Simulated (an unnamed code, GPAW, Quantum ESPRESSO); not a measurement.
# Angle-resolved view of monolayer Al2ZnS4, part 3 of 6

Aim: the bands that angle-resolved photoemission would see on monolayer Al2ZnS4, and the vacuum level.

unnamed code, Quantum ESPRESSO 7.5 and GPAW 26.7.0; DFT, PBEsol, plane-wave PAW, default files, scalar-relativistic (the session's first sound run).

So far, work function, upper face (eV): step 3 (relaxation) 3.38.

## (4) Bands by layer (continued)

Sums over each group's atoms; left-over states aren't shared out by site. Site centres, by row:

```tsv
group	element	shell	occupied states	centre of occupied part (eV)	centre up to the window's top (eV)
layer 1	S	3s	1.612	-14.29	-12.1
layer 1	S	3p	4.673	-5.781	-4.816
layer 2	Al	3s	0.811	-9.675	-3.891
layer 2	Al	3p	1.61	-8.757	-2.818
layer 3	S	3s	1.614	-13.37	-11.68
layer 3	S	3p	4.677	-4.992	-4.402
inner group	Al	3s	0.8064	-8.557	-3.383
inner group	Al	3p	1.685	-8.263	-5.182
inner group	S	3s	1.642	-12.76	-11.94
inner group	S	3p	4.692	-4.33	-3.891
other layers	Zn	4s	0.7519	-6.857	-6.498
other layers	Zn	3d	9.955	-5.957	-5.948
other layers	S	3s	1.855	-11.03	-11.01
other layers	S	3p	5.156	-2.25	-2.173
```

The spectra weight each projected shell by its atomic cross section (Dirac–Hartree–Slater) and angular factor, for linear light with the analyser at 10° from the polarisation. Broadening, on top of any smearing of the DOS itself: a Gaussian of 0.1 eV and a Lorentzian of 0.2 eV plus 0 times the binding energy (full widths), Fermi edge at 300 K. Each atom is damped by exp[−depth/(λ cos θ)], θ = 75° from the normal, λ from the universal curve. Curves are cut 10 eV under the photon energy, above any shell that the free atom's threshold puts out of reach, or at the lower edge of the window: 11.2 eV at 21.2 eV, 17.9 eV at 100 eV, 17.9 eV at 600 eV, 17.9 eV at 1486.7 eV and 17.9 eV at 5414.7 eV. A star in tables and legends marks shells that hold the states left over by the projection (1.1 % of the filled ones), a stand-in for orbitals that the files don't project on. Dipole terms alone, which is rough above 3 keV; no background, satellites or final-state effects.

How the area divides among the shells (%):

```tsv
shell	21.2 eV	100 eV	600 eV	1486.7 eV	5414.7 eV
S 3s	0.0	25.4	30.4	46.6	74.0
S 3p	97.7	66.7	38.7	24.7	9.0
Al 3s	1.1	2.9	3.7	4.9	6.1
Al 3p	0.2	3.7	1.5	0.7	0.2
Zn 4s	0.0	0.0	0.2	0.9	3.5
Zn 3d	0.8	1.4	25.4	22.0	7.0
```

Regions along c: top from 14.4 to 20.4 Å, middle from 10.0 to 14.0 Å, bottom from 3.7 to 9.5 Å.

States with weight above 0.08 nearest the zero at K of the zone, within the window kept, -8.0 to 3.6 eV (levels that the program groups as degenerate share a row):

```tsv
E (eV)	weight, total	weight, top	weight, middle	weight, bottom
-4.81	1.00	0.06	0.83	0.05
-4.26	1.00	0.45	0.20	0.35
-4.08	1.00	0.13	0.67	0.12
-3.05	1.00	0.01	0.10	0.88
-2.51	1.00	0.06	0.58	0.25
-0.65	1.00	0.01	0.03	0.94
0.88	1.00	0.55	0.33	0.03
2.23	1.00	0.71	0.26	0.01
3.26	1.00	0.31	0.63	0.02
3.37	1.00	0.42	0.35	0.12
```

States with weight above 0.08 nearest the zero at Γ of the zone, within the window kept, -8.0 to 3.6 eV (levels that the program groups as degenerate share a row):

```tsv
E (eV)	weight, total	weight, top	weight, middle	weight, bottom
-3.21	2.00	0.07	1.84	0.01
-2.72	2.00	0.03	1.88	0.02
-1.24	1.00	0.08	0.24	0.65
0.09	1.00	0.85	0.10	0.03
0.17	2.00	0.00	0.01	1.99
1.46	1.00	0.15	0.74	0.06
1.84	1.00	0.04	0.88	0.02
2.56	2.00	1.74	0.22	0.00
2.88	1.00	0.71	0.07	0.00
3.58	1.00	0.03	0.11	0.85
```

States with weight above 0.08 nearest the zero at M of the zone, within the window kept, -8.0 to 3.6 eV (levels that the program groups as degenerate share a row):

```tsv
E (eV)	weight, total	weight, top	weight, middle	weight, bottom
-4.28	1.00	0.55	0.37	0.02
-3.04	1.00	0.05	0.54	0.31
-2.88	1.00	0.04	0.88	0.02
-1.37	1.00	0.00	0.02	0.97
-0.75	1.00	0.01	0.07	0.91
-0.12	1.00	0.85	0.11	0.01
0.43	1.00	0.24	0.70	0.01
1.56	1.00	0.61	0.32	0.03
2.97	1.00	0.28	0.57	0.06
3.58	1.00	0.13	0.57	0.23
```

The largest force component on a free atom is 0.091 eV/Å. The relaxation held a dispersion term that this run leaves out, so the two needn't agree; the term doesn't enter the levels. The work function differs by 0.12 eV from that of the relaxation's coarser mesh, a measure of the mesh error. At the Fermi level the DOS is 0.89 states/eV a cell, and on the broadened curves S 3p holds 43 % of the total there.

## (5) Quantum ESPRESSO: self-consistent run

This step: DFT, PBEsol, plane waves, ultrasoft GBRV pseudopotentials, scalar-relativistic (Quantum ESPRESSO 7.5).

The main run's cell is run in Quantum ESPRESSO, with other potentials, to see which digits hang on the program.

File scf.in:

```
&control
  calculation = 'scf'
  prefix = 'pes'
  outdir = './tmp'
  pseudo_dir = './pp'
  tprnfor = .true.
  tefield = .true.
  dipfield = .true.
/
&system
  ibrav = 0
  nat = 7
  ntyp = 3
  ecutwfc = 40.0
  ecutrho = 200.0
  occupations = 'smearing'
  nbnd = 34
  smearing = 'fd'
  degauss = 0.00147
  edir = 3
  emaxpos = 0.98
  eopreg = 0.04
  eamp = 0.0
/
&electrons
  conv_thr = 4.2e-08
  mixing_beta = 0.3
  electron_maxstep = 120
  mixing_mode = 'local-TF'
/
ATOMIC_SPECIES
S 32.0600 s_pbesol_v1.4.uspp.F.UPF
Al 26.9815 al_pbesol_v1.uspp.F.UPF
Zn 65.3800 zn_pbesol_v1.uspp.F.UPF
CELL_PARAMETERS angstrom
 3.696130227 0.000000000 0.000000000
 -1.848065114 3.200942672 0.000000000
 0.000000000 0.000000000 23.983768179
ATOMIC_POSITIONS crystal
S 0.000000000 0.000000000 0.684583217
Al 0.333333333 0.666666667 0.646742830
S 0.333333333 0.666666667 0.555093408
Al 0.666666667 0.333333333 0.496794287
S -0.000000000 -0.000000000 0.451865145
Zn -0.000000000 -0.000000000 0.344203536
S 0.666666667 0.333333333 0.319510101
K_POINTS automatic
12 12 1 0 0 0
```

Command:

```bash
$ OMP_NUM_THREADS=1 mpirun -n 4 pw.x -nk 4 -in scf.in > scf.out
```

Numbers of over 12 decimals in the logs are rounded to 6 here.

Output:

```text
Program PWSCF v.7.5 starts

     This program is part of the open-source Quantum ESPRESSO suite
     for quantum simulation of materials; please cite
         "P. Giannozzi et al., J. Phys.:Condens. Matter 21 395502 (2009);
         "P. Giannozzi et al., J. Phys.:Condens. Matter 29 465901 (2017);
         "P. Giannozzi et al., J. Chem. Phys. 152 154105 (2020);
          URL
     in publications or presentations arising from this work. More details at

     Parallel version (MPI & OpenMP), running on       4 processor cores
     Number of MPI processes:                 4
     Threads/MPI process:                     1

     MPI processes distributed on     1 nodes
     193372 MiB available memory on the printing compute node when the environment starts

     Current dimensions of program PWSCF are:
     Max number of different atomic species (ntypx) = 10
     Max number of k-points (npk) =  40000
     Max angular momentum in pseudopotentials (lmaxx) =  4
     Presently no symmetry can be used with electric field

     K-points division:     npool     =       4
     Subspace diagonalization in iterative solution of the eigenvalue problem:
     a serial algorithm will be used

     G-vector sticks info
     --------------------
     sticks:   dense  smooth     PW     G-vecs:    dense   smooth      PW
     Sum         673     547    169                91585    65409   12057

     Using Slab Decomposition

     bravais-lattice index     =            0
     lattice parameter (alat)  =       6.9847  a.u.
     unit-cell volume          =    1914.8695 (a.u.)^3
     number of atoms/cell      =            7
     number of atomic types    =            3
     number of electrons       =        50.00
     number of Kohn-Sham states=           34
     kinetic-energy cutoff     =      40.0000  Ry
     charge density cutoff     =     200.0000  Ry
     scf convergence threshold =      4.2E-08
     mixing beta               =       0.3000
     number of iterations used =            8  local-TF  mixing
     Exchange-correlation= SLA  PW   PSX  PSC
                           (   1   4  10   8   0   0   0)

     celldm(1)=   6.984674  celldm(2)=   0.000000  celldm(3)=   0.000000
     celldm(4)=   0.000000  celldm(5)=   0.000000  celldm(6)=   0.000000

     crystal axes: (cart. coord. in units of alat)
               a(1) = (   1.000000   0.000000   0.000000 )
               a(2) = (  -0.500000   0.866025   0.000000 )
               a(3) = (   0.000000   0.000000   6.488886 )

     reciprocal axes: (cart. coord. in units 2 pi/alat)
               b(1) = (  1.000000  0.577350 -0.000000 )
               b(2) = (  0.000000  1.154701  0.000000 )
               b(3) = (  0.000000 -0.000000  0.154110 )

     PseudoPot. # 1 for S  read from file:
     ./pp/s_pbesol_v1.4.uspp.F.UPF
     Pseudo is Ultrasoft + core correction, Zval =  6.0
     Generated by new atomic code, or converted to UPF format
     Using radial grid of  907 points,  6 beta functions with:
                l(1) =   0
                l(2) =   0
                l(3) =   1
                l(4) =   1
                l(5) =   2
                l(6) =   2
     Q(r) pseudized with  8 coefficients,  rinner =    1.300   1.300   1.300
                                                       1.300   1.300

     PseudoPot. # 2 for Al read from file:
     ./pp/al_pbesol_v1.uspp.F.UPF
     Pseudo is Ultrasoft + core correction, Zval =  3.0
     Generated by new atomic code, or converted to UPF format
     Using radial grid of  893 points,  3 beta functions with:
                l(1) =   0
                l(2) =   1
                l(3) =   2
     Q(r) pseudized with  8 coefficients,  rinner =    0.900   0.900   0.900
                                                       0.900   0.900

     PseudoPot. # 3 for Zn read from file:
     ./pp/zn_pbesol_v1.uspp.F.UPF
     Pseudo is Ultrasoft, Zval = 20.0
     Generated by new atomic code, or converted to UPF format
     Using radial grid of  943 points,  6 beta functions with:
                l(1) =   0
                l(2) =   0
                l(3) =   1
                l(4) =   1
                l(5) =   2
                l(6) =   2
     Q(r) pseudized with  8 coefficients,  rinner =    1.100   1.100   1.100
                                                       1.100   1.100

     atomic species   valence    mass     pseudopotential
     S                 6.00    32.06000     S ( 1.00)
     Al                3.00    26.98150     Al( 1.00)
     Zn               20.00    65.38000     Zn( 1.00)

     No symmetry found

   Cartesian axes

     site n.     atom                  positions (alat units)
         1        S      tau(   1) = (   0.0000000   0.0000000   4.4421825  )
         2        Al     tau(   2) = (  -0.0000000   0.5773503   4.1966406  )
         3        S      tau(   3) = (  -0.0000000   0.5773503   3.6019379  )
         4        Al     tau(   4) = (   0.5000000   0.2886751   3.2236416  )
         5        S      tau(   5) = (   0.0000000   0.0000000   2.9321015  )
         6        Zn     tau(   6) = (   0.0000000   0.0000000   2.2334976  )
         7        S      tau(   7) = (   0.5000000   0.2886751   2.0732647  )

     number of k points=    74  Fermi-Dirac smearing, width (Ry)=  0.0015
                       cart. coord. in units 2pi/alat
        k(    1) = (   0.0000000   0.0000000   0.0000000), wk =   0.0138889
        k(    2) = (   0.0000000   0.0962250   0.0000000), wk =   0.0277778
        k(    3) = (   0.0000000   0.1924501   0.0000000), wk =   0.0277778
        k(    4) = (   0.0000000   0.2886751   0.0000000), wk =   0.0277778
        k(    5) = (   0.0000000   0.3849002   0.0000000), wk =   0.0277778
        k(    6) = (   0.0000000   0.4811252   0.0000000), wk =   0.0277778
        k(    7) = (   0.0000000  -0.5773503   0.0000000), wk =   0.0138889
        k(    8) = (   0.0833333   0.0481125   0.0000000), wk =   0.0277778
        k(    9) = (   0.0833333   0.1443376   0.0000000), wk =   0.0277778
        k(   10) = (   0.0833333   0.2405626   0.0000000), wk =   0.0277778
        k(   11) = (   0.0833333   0.3367877   0.0000000), wk =   0.0277778
        k(   12) = (   0.0833333   0.4330127   0.0000000), wk =   0.0277778
        k(   13) = (   0.0833333   0.5292377   0.0000000), wk =   0.0277778
        k(   14) = (   0.0833333  -0.5292377   0.0000000), wk =   0.0277778
        k(   15) = (   0.0833333  -0.4330127   0.0000000), wk =   0.0277778
        k(   16) = (   0.0833333  -0.3367877   0.0000000), wk =   0.0277778
[...]
-3.9401  -3.6547  -2.8397  -2.7274  -2.4864  -1.7211  -0.3826  -0.1553
     0.6172   1.8037   2.6116   3.0583   3.8614   4.0970   4.1184   4.5019
     5.1804   5.2486

          k = 0.0000 0.2887 0.0000 (  8158 PWs)   bands (ev):

  -123.7715 -78.1195 -78.0857 -78.0856 -14.7383 -14.0581 -12.7240 -11.2723
    -6.8246  -5.7184  -5.6393  -5.5253  -5.2330  -5.1704  -5.0496  -4.7830
    -4.1949  -4.1692  -3.1830  -3.0283  -2.6831  -1.7736  -1.3437  -0.0797
     0.2224   1.5614   2.1924   3.2188   4.1627   4.5866   4.6259   4.9830
     5.2959   5.6446

          k = 0.0000 0.3849 0.0000 (  8184 PWs)   bands (ev):

[...]
5.5014   6.1213

          k = 0.0000 0.4811 0.0000 (  8202 PWs)   bands (ev):

[...]
5.8152   6.2874

          k = 0.0000-0.5774 0.0000 (  8200 PWs)   bands (ev):

[...]
5.9844   6.4728

          k = 0.0833 0.0481 0.0000 (  8091 PWs)   bands (ev):

[...]
4.7430   4.8949

          k = 0.0833 0.1443 0.0000 (  8111 PWs)   bands (ev):

[...]
5.1112   5.1536

          k = 0.0833 0.2406 0.0000 (  8162 PWs)   bands (ev):

[...]
5.2937   5.4260

          k = 0.0833 0.3368 0.0000 (  8169 PWs)   bands (ev):

[...]
5.4578   5.7849

          k = 0.0833 0.4330 0.0000 (  8190 PWs)   bands (ev):

[...]
5.8183   6.2020

          k = 0.0833 0.5292 0.0000 (  8195 PWs)   bands (ev):

[...]
6.0001   6.5356

          k = 0.0833-0.5292 0.0000 (  8195 PWs)   bands (ev):

[...]
k = 0.0833-0.4330 0.0000 (  8190 PWs)   bands (ev):

[...]
k = 0.0833-0.3368 0.0000 (  8169 PWs)   bands (ev):

[...]
k = 0.0833-0.2406 0.0000 (  8162 PWs)   bands (ev):

[...]
k = 0.0833-0.1443 0.0000 (  8111 PWs)   bands (ev):

[...]
k = 0.0833-0.0481 0.0000 (  8091 PWs)   bands (ev):

[...]
k = 0.1667 0.0962 0.0000 (  8104 PWs)   bands (ev):

[...]
k = 0.1667 0.1925 0.0000 (  8162 PWs)   bands (ev):

[...]
k = 0.1667 0.2887 0.0000 (  8189 PWs)   bands (ev):

[...]
k = 0.1667 0.3849 0.0000 (  8197 PWs)   bands (ev):

[...]
k = 0.1667-0.4811 0.0000 (  8205 PWs)   bands (ev):

[...]
k = 0.1667-0.3849 0.0000 (  8197 PWs)   bands (ev):

[...]
k = 0.1667-0.2887 0.0000 (  8189 PWs)   bands (ev):

[...]
k = 0.1667-0.1925 0.0000 (  8162 PWs)   bands (ev):

[...]
k = 0.1667-0.0962 0.0000 (  8104 PWs)   bands (ev):

[...]
k = 0.2500-0.4330 0.0000 (  8207 PWs)   bands (ev):

[...]
k = 0.2500-0.3368 0.0000 (  8197 PWs)   bands (ev):

[...]
k = 0.2500-0.2406 0.0000 (  8169 PWs)   bands (ev):

[...]
k = 0.2500-0.1443 0.0000 (  8158 PWs)   bands (ev):

[...]
k = 0.2500-0.0481 0.0000 (  8162 PWs)   bands (ev):

[...]
k = 0.3333-0.3849 0.0000 (  8205 PWs)   bands (ev):

[...]
k = 0.3333-0.2887 0.0000 (  8190 PWs)   bands (ev):

[...]
k = 0.3333-0.1925 0.0000 (  8184 PWs)   bands (ev):

[...]
k = 0.3333-0.0962 0.0000 (  8169 PWs)   bands (ev):

[...]
k = 0.4167 0.2406 0.0000 (  8202 PWs)   bands (ev):

[...]
k = 0.4167 0.3368 0.0000 (  8195 PWs)   bands (ev):

[...]
k = 0.4167 0.4330 0.0000 (  8203 PWs)   bands (ev):

[...]
k = 0.4167 0.5292 0.0000 (  8213 PWs)   bands (ev):

[...]
k = 0.4167 0.6255 0.0000 (  8213 PWs)   bands (ev):

[...]
k = 0.4167 0.7217 0.0000 (  8203 PWs)   bands (ev):

[...]
k = 0.4167-0.3368 0.0000 (  8195 PWs)   bands (ev):

[...]
k = 0.4167-0.2406 0.0000 (  8202 PWs)   bands (ev):

[...]
k = 0.4167-0.1443 0.0000 (  8190 PWs)   bands (ev):

[...]
k = 0.4167-0.0481 0.0000 (  8197 PWs)   bands (ev):

[...]
k = 0.4167 0.0481 0.0000 (  8197 PWs)   bands (ev):

[...]
k = 0.4167 0.1443 0.0000 (  8190 PWs)   bands (ev):

[...]
5.8183   6.2018

          k =-0.5000-0.2887 0.0000 (  8200 PWs)   bands (ev):

[...]
5.9844   6.4728

          k =-0.5000-0.1925 0.0000 (  8195 PWs)   bands (ev):

[...]
6.0001   6.5358

          k =-0.5000-0.0962 0.0000 (  8205 PWs)   bands (ev):

[...]
6.0680   6.3014

          k =-0.5000-0.0000 0.0000 (  8207 PWs)   bands (ev):

[...]
6.0850   6.2041

          k =-0.5000 0.0962 0.0000 (  8205 PWs)   bands (ev):

[...]
6.0680   6.3014

          k =-0.5000 0.1925 0.0000 (  8195 PWs)   bands (ev):

  -123.7715 -78.1195 -78.0858 -78.0857 -14.0987 -13.4019 -12.5755 -10.8179
    -7.7858  -6.8956  -5.6670  -5.4485  -5.3876  -5.0943  -5.0363  -4.9197
    -4.8192  -4.5092  -4.0966  -3.6469  -3.3295  -2.3162  -1.9372  -0.7254
     0.1628   1.1103   1.6602   2.5906   3.9329   4.5539   4.7513   5.5873
     6.0001   6.5356

          k =-0.5000-0.8660 0.0000 (  8200 PWs)   bands (ev):

  -123.7715 -78.1195 -78.0858 -78.0857 -14.0934 -13.3926 -12.5879 -10.8155
    -7.8735  -6.9697  -5.7096  -5.4607  -5.3852  -5.0655  -5.0221  -4.8304
    -4.6255  -4.5309  -3.9668  -3.6989  -3.3809  -2.1435  -1.9822  -0.4739
     0.1354   0.7729   1.3226   2.4481   3.8672   4.4745   4.7454   5.2577
     5.9844   6.4728

     the Fermi energy is     0.8946 ev

!    total energy              =    -571.06105074 Ry
     estimated scf accuracy    <       0.00000002 Ry
     smearing contrib. (-TS)   =      -0.00011448 Ry
     internal energy E=F+TS    =    -571.06093626 Ry

     The total energy is F=E-TS. E is the sum of the following terms:
     one-electron contribution =   -2322.45728009 Ry
     hartree contribution      =    1167.80599871 Ry
     xc contribution           =     -83.76152706 Ry
     ewald contribution        =     667.35074380 Ry
     electric field correction =       0.00112838 Ry

     convergence has been achieved in  23 iterations

     negative rho (up, down):  4.066E-04 0.000E+00

     Forces acting on atoms (cartesian axes, Ry/au):

     atom    1 type  1   force =    -0.00000035   -0.00000009    0.00325819
     atom    2 type  2   force =    -0.00000013   -0.00000030    0.00095565
     atom    3 type  1   force =    -0.00000015   -0.00000043    0.00203793
     atom    4 type  2   force =    -0.00000014   -0.00000027   -0.00073833
     atom    5 type  1   force =    -0.00000004   -0.00000033    0.00004321
     atom    6 type  3   force =     0.00000113    0.00000167   -0.00339326
     atom    7 type  1   force =    -0.00000032   -0.00000025   -0.00216339

     Total force =     0.005694     Total SCF correction =     0.000184

     XML data file, charge density, pseudopotentials, collected wavefunctions

     Called by init_run:

     Called by electrons:

     Called by c_bands:

     Called by *egterg:

     Called by h_psi:

     General routines

     Parallel routines

=------------------------------------------------------------------------------=
   JOB DONE.
=------------------------------------------------------------------------------=
[key lines of the parts left out:]
Dipole field          0.0027 Ry au,
```

Numbers from this step:

```yaml
free_energy: -7769.6814 eV
fermi_energy: 0.8946 eV
```

## (6) Quantum ESPRESSO: planar potential

pp.x writes the bare plus Hartree potential and average.x takes its planar mean, whose flat part in the vacuum is the vacuum level.

File pp.in:

```
&inputpp
  prefix = 'pes'
  outdir = './tmp'
  filplot = 'v.dat'
  plot_num = 11
/
```

File average.in:

```
1
v.dat
1.0
400
3
3.779
```

Command:

```bash
$ OMP_NUM_THREADS=1 pp.x -in pp.in > pp.out
$ OMP_NUM_THREADS=1 average.x < average.in > average.out
```

Output:

```text
[banner, memory and clock lines left out]
Program POST-PROC v.7.5 starts

          URL

     ./tmp/pes.save/

     IMPORTANT: XC functional enforced from input :
     Exchange-correlation= PBESOL
                           (   1   4  10   8   0   0   0)
     Any further DFT definition will be discarded
     Please, verify this is what you really want

     G-vector sticks info

     negative rho (up, down):  4.066E-04 0.000E+00

     Adding external electric field

     Computed dipole along edir(3) :
        Dipole                0.4147 Ry au,          1.0540 Debye
        Dipole field          0.0027 Ry au,

        Potential amp.       -0.2368 Ry
        Total length         43.5098 bohr

     Calling punch_plot, plot_num =  11

     Adding external electric field

     Computed dipole along edir(3) :
        Dipole                0.4147 Ry au,          1.0540 Debye
        Dipole field          0.0027 Ry au,

        Potential amp.       -0.2368 Ry
        Total length         43.5098 bohr

     Writing data to file  v.dat
     Message from routine chdens:
     namelist plot not found or invalid, exiting
```

This step gave:

* work function, upper face: 3.261 eV
* work function, lower face: 6.617 eV

The planar mean, electrostatic potential oscillates, so the rows of the table below give means over windows of 1 Å about each position, cut where the curve ends. Its maxima inside the range that stand out by 2 % of the span (Å: eV): 0.7: 6.62, 9.5: 3.56, 12.6: -5.24, 14.3: 0.446. Its minima: 7.9: -13.7, 10.9: -11.5, 13.3: -10.5, 16.2: -14.2.

From the Fermi level. Planar mean, electrostatic potential against z; means over each step:

z (Å), planar mean, electrostatic potential (eV) and a bar from the least value:
```
        0        5.8 #############################
        1        6.6 ##############################
        2        6.6 ##############################
        3        6.6 ##############################
        4        6.6 ##############################
        5        6.6 ##############################
        6        6.3 #############################
        7       -0.2 ###################
        8      -11.1 ###
        9        0.4 ####################
       10        0.6 #####################
       11       -9.9 ####
       12       -7.9 #######
       13       -8.1 #######
       14       -2.5 ################
       15       -5.1 ############
       16      -12.7 
       17       -4.4 #############
       18        2.8 ########################
       19        3.2 #########################
       20        3.3 #########################
       21        3.3 #########################
       22        3.3 #########################
       23        3.3 #########################
```

(Continued in part 4 of 6.)

[Logs are printed without paths, hosts, clocks, repeated set-up lines and the standing remarks that a program may print on its own settings, such as how far it seeks lower states.]

[Hosts, paths, dates, database ids (printed as entryN), source tags and the programs' standing remarks are cut or masked in the printed files.]

[Maps of the electrostatic potential energy from the unnamed code leave out the sawtooth potential of an applied field or a dipole correction, so their vacuum need not be flat; work functions include it.]
